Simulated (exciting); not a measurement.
# K2HfF6: the K K edge from the Bethe–Salpeter equation

Wanted: the near-edge spectrum and the bound core excitons at the K K edge of K2HfF6.

Main program and level: exciting sodium; X-ray absorption, core-level Bethe-Salpeter equation, exchange and statically screened direct term, Tamm-Dancoff, all-electron LAPW+lo LDA.

**1. Set-up**

It takes space group P-62m (No. 189, hexagonal). Conventional cell: a = 6.520 Å, b = 6.520 Å, c = 3.500 Å, α = 90.00°, β = 90.00°, γ = 120.00°. Hf has 9 F at 2.07 to 2.25 Å nearest. K has 9 F at 2.64 to 2.83 Å nearest. Nearest to F lie 1 Hf at 2.07 Å and 4 K at 2.83 Å. Nearest to F lie 2 Hf at 2.25 Å and 2 K at 2.64 Å. Farther neighbours and most contacts between anions are not listed.

Structure file:

```cif
data_structure
_symmetry_space_group_name_H-M 'P 1'
_symmetry_Int_Tables_number 1
_cell_length_a 6.5204
_cell_length_b 6.5204
_cell_length_c 3.5002
_cell_angle_alpha 90.000
_cell_angle_beta 90.000
_cell_angle_gamma 120.000
_cell_volume 128.88
loop_
_atom_site_label
_atom_site_type_symbol
_atom_site_fract_x
_atom_site_fract_y
_atom_site_fract_z
_atom_site_occupancy
Hf1 Hf 0.00000 0.00000 0.00000 1
K2 K 0.33333 0.66667 0.50000 1
K3 K 0.66667 0.33333 0.50000 1
F4 F 0.00000 0.68180 0.00000 1
F5 F 0.31820 0.31820 0.00000 1
F6 F 0.68180 0.00000 0.00000 1
F7 F 0.21636 0.00000 0.50000 1
F8 F 0.78364 0.78364 0.50000 1
F9 F 0.00000 0.21636 0.50000 1
```

Differences between curves are given as r.m.s. difference over r.m.s. height.

**2. The self-consistent potential**

The species files are the program's own, with muffin-tin radii set in the input.

input.xml reads:

```
<input>
  <title>K2HfF6</title>
  <structure speciespath="." autormt="false" epslat="1.0e-5">
    <crystal>
      <basevect>12.3218615626 0.0000000000 0.0000000000</basevect>
      <basevect>-6.1609307813 10.6710451350 0.0000000000</basevect>
      <basevect>0.0000000000 0.0000000000 6.6145138665</basevect>
    </crystal>
    <species speciesfile="Hf.xml" rmt="2.205">
      <atom coord="0.0000000000 0.0000000000 0.0000000000"/>
    </species>
    <species speciesfile="K.xml" rmt="2.425">
      <atom coord="0.3333333333 0.6666666667 0.5000000000"/>
      <atom coord="0.6666666667 0.3333333333 0.5000000000"/>
    </species>
    <species speciesfile="F.xml" rmt="1.598">
      <atom coord="0.0000000000 0.6818050000 0.0000000000"/>
      <atom coord="0.3181950000 0.3181950000 0.0000000000"/>
      <atom coord="0.6818050000 0.0000000000 0.0000000000"/>
      <atom coord="0.2163610000 0.0000000000 0.5000000000"/>
      <atom coord="0.7836390000 0.7836390000 0.5000000000"/>
      <atom coord="0.0000000000 0.2163610000 0.5000000000"/>
    </species>
  </structure>
  <groundstate do="fromscratch" xctype="LDA_PW" ngridk="3 3 4" rgkmax="6.5" gmaxvr="14" nempty="8" swidth="0.001" maxscl="100" epsengy="1e-5"/>
</input>
```

Launch:

```sh
> OMP_NUM_THREADS=1 mpirun -n 2 exciting
```

What it wrote:

```text
EXCITING SODIUM started
********************************************************************************
* Ground-state run starting from atomic densities                              *
********************************************************************************
+ Starting initialization                                                      +
 Lattice vectors (cartesian) :
     12.3218615626      0.0000000000      0.0000000000
     -6.1609307813     10.6710451350      0.0000000000
      0.0000000000      0.0000000000      6.6145138665
 Reciprocal lattice vectors (cartesian) :
      0.5099217578      0.2944034641     -0.0000000000
      0.0000000000      0.5888069283      0.0000000000
      0.0000000000     -0.0000000000      0.9499088571
 Unit cell volume                           :     869.7235166286
 Brillouin zone volume                      :       0.2852058254
 Species :    1 (Hf)
     parameters loaded from                 :    Hf.xml
     name                                   :    hafnium
     nuclear charge                         :     -72.00000000
     electronic charge                      :      72.00000000
     atomic mass                            :  325367.36570000
     muffin-tin radius                      :       2.20500000
     # of radial points in muffin-tin       :     600
     atomic positions (lattice) :
       1 :   0.00000000  0.00000000  0.00000000
 Species :    2 (K)
     parameters loaded from                 :    K.xml
     name                                   :    potassium
     nuclear charge                         :     -19.00000000
     electronic charge                      :      19.00000000
     atomic mass                            :   71271.84085000
     muffin-tin radius                      :       2.42500000
     # of radial points in muffin-tin       :     350
     atomic positions (lattice) :
       1 :   0.33333333  0.66666667  0.50000000
       2 :   0.66666667  0.33333333  0.50000000
 Species :    3 (F)
     parameters loaded from                 :    F.xml
     name                                   :    fluorine
     nuclear charge                         :      -9.00000000
     electronic charge                      :       9.00000000
     atomic mass                            :   34631.97043000
     muffin-tin radius                      :       1.59800000
     # of radial points in muffin-tin       :     250
     atomic positions (lattice) :
       1 :   0.00000000  0.68180500  0.00000000
       2 :   0.31819500  0.31819500  0.00000000
       3 :   0.68180500  0.00000000  0.00000000
       4 :   0.21636100  0.00000000  0.50000000
       5 :   0.78363900  0.78363900  0.50000000
       6 :   0.00000000  0.21636100  0.50000000
 Total number of atoms per unit cell        :       9
 Spin treatment                             :    spin-unpolarised
 Number of Bravais lattice symmetries       :      24
 Number of crystal symmetries               :      12
 k-point grid                               :       3    3    4
 Total number of k-points                   :      12
 k-point set is reduced with crystal symmetries
 R^MT_min * |G+k|_max (rgkmax)              :       6.50000000
 Species with R^MT_min                      :       3 (F)
 Maximum |G+k| for APW functions            :       4.06758448
 Maximum |G| for potential and density      :      14.00000000
 G-vector grid sizes                        :      60    60    30
 Total number of G-vectors                  :   40301
 Maximum angular momentum used for
     APW functions                          :       8
     computing H and O matrix elements      :       8
     potential and density                  :       8
     inner part of muffin-tin               :       2
 Total nuclear charge                       :    -164.00000000
 Total electronic charge                    :     164.00000000
 Total core charge                          :      78.00000000
 Total valence charge                       :      86.00000000
 Number of empty states                     :       8
 Total number of valence states             :      52
 Maximum Hamiltonian size                   :    1069
 Maximum number of plane-waves              :     996
 Total number of local-orbitals             :      73
 Exchange-correlation type                  :       3
     Perdew-Wang, Phys. Rev. B 45, 13244 (1992)
 Smearing scheme                            :    Gaussian
 Smearing width                             :       0.00100000
 Using multisecant Broyden potential mixing
+ Ending initialization                                                        +
********************************************************************************
* Groundstate module started                                                   *
********************************************************************************
 Output level for this task is set to normal
+ Self-consistent loop started                                                 +
 Density and potential initialised from atomic data
+ SCF iteration number :    1                                                  +
 Total energy                               :    -16871.55056444
 _______________________________________________________________
 Fermi energy                               :         0.06830536
 Kinetic energy                             :     18695.04263037
 Coulomb energy                             :    -35141.89742427
 Exchange energy                            :      -410.28015246
 Correlation energy                         :       -14.41561808
 DOS at Fermi energy (states/Ha/cell)       :         0.00000000
 Electron charges :
     core                                   :        78.00000000
     core leakage                           :         0.00003404
     valence                                :        86.00000000
     interstitial                           :         9.63833355
     charge in muffin-tin spheres :
                  atom     1    Hf          :        68.23018727
                  atom     2     K          :        17.56075878
                  atom     3     K          :        17.56075878
                  atom     4     F          :         8.51277623
                  atom     5     F          :         8.51277623
                  atom     6     F          :         8.51277623
                  atom     7     F          :         8.49054431
                  atom     8     F          :         8.49054431
                  atom     9     F          :         8.49054431
     total charge in muffin-tins            :       154.36166645
     total charge                           :       164.00000000
 Estimated fundamental gap                  :         0.31912763
        valence-band maximum at    3      0.3333  0.3333  0.0000
     conduction-band minimum at    1      0.0000  0.0000  0.0000
[... further iterations ...]
| Convergence targets achieved. Performing final SCF iteration                 +
 Total energy                               :    -16886.79853591
 _______________________________________________________________
 Fermi energy                               :         0.12279679
 Kinetic energy                             :     18677.14035592
 Coulomb energy                             :    -35140.19642042
 Exchange energy                            :      -409.36604106
 Correlation energy                         :       -14.37643035
 DOS at Fermi energy (states/Ha/cell)       :         0.00000000
 Electron charges :
     core                                   :        78.00000000
     core leakage                           :         0.00003277
     valence                                :        86.00000000
     interstitial                           :        10.70796893
     charge in muffin-tin spheres :
                  atom     1    Hf          :        68.68372069
                  atom     2     K          :        17.61792863
                  atom     3     K          :        17.61792863
                  atom     4     F          :         8.22191124
                  atom     5     F          :         8.22191124
                  atom     6     F          :         8.22191124
                  atom     7     F          :         8.23557314
                  atom     8     F          :         8.23557314
                  atom     9     F          :         8.23557314
     total charge in muffin-tins            :       153.29203107
     total charge                           :       164.00000000
 Estimated fundamental gap                  :         0.23871001
        valence-band maximum at   11      0.3333  0.3333  0.5000
     conduction-band minimum at    1      0.0000  0.0000  0.0000
+ Self-consistent loop stopped                                                 +
 STATE.OUT is written
********************************************************************************
* Groundstate module stopped                                                   *
********************************************************************************
 Total time spent (seconds)                 :       232.13
| EXCITING SODIUM stopped                                                      =
```

Elapsed: 3.9 min, on 2 MPI ranks of Arm Neoverse V2, shared host.

The mesh shows a gap of 6.50 eV. Core levels (Dirac, from the valence top):

| atom | level | energy (eV) |
| --- | --- | --- |
| K | 1s1/2 | -3501.5 |
| K | 2s1/2 | -342.5 |
| K | 2p1/2 | -272.2 |
| K | 2p3/2 | -269.4 |

**3. A richer basis for the empty states**

Each species file gets more local orbitals, built from u and its energy derivative at 0.15 Ha and u at 0.9 Ha.

input.xml is that of step 2.

SPECIES.xml, added lines reads:

```
<lo l="L">  <!-- L = 0, 1, 2, and 3 from Cs on -->
  <wf matchingOrder="0" trialEnergy="0.1500" searchE="false"/>
  <wf matchingOrder="1" trialEnergy="0.1500" searchE="false"/>
  <wf matchingOrder="0" trialEnergy="0.9000" searchE="false"/>
</lo>
```

Launch:

```sh
> OMP_NUM_THREADS=1 mpirun -n 2 exciting
```

What it wrote:

```text
EXCITING SODIUM started
********************************************************************************
* Ground-state run starting from atomic densities                              *
********************************************************************************
+ Starting initialization                                                      +
[... lattice and species ...]
 Spin treatment                             :    spin-unpolarised
 Number of Bravais lattice symmetries       :      24
[...]
valence-band maximum at   12      0.6667  0.6667  0.5000
     conduction-band minimum at    1      0.0000  0.0000  0.0000
+ Self-consistent loop stopped                                                 +
 STATE.OUT is written
********************************************************************************
* Groundstate module stopped                                                   *
********************************************************************************
 Total time spent (seconds)                 :       262.85
| EXCITING SODIUM stopped                                                      =
[key lines of the parts left out:]
Total energy                               :    -16886.80129174
Fermi energy                               :         0.12332174
```

The job ended after 4.4 min (2 MPI ranks).

Against the first ground state the total energy moves by -8 meV an atom and the gap by -0.02 eV.

(Part 1 of 3 ends here.)

[Banner, clock and machine lines of the logs are left out without a mark of their own.]

[Logs are printed without paths, hosts, clocks, repeated set-up lines and the standing remarks that a program may print on its own settings, such as how far it seeks lower states.]

[Hosts, paths, dates, database ids (printed as entryN), source tags and the programs' standing remarks are cut or masked in the printed files.]
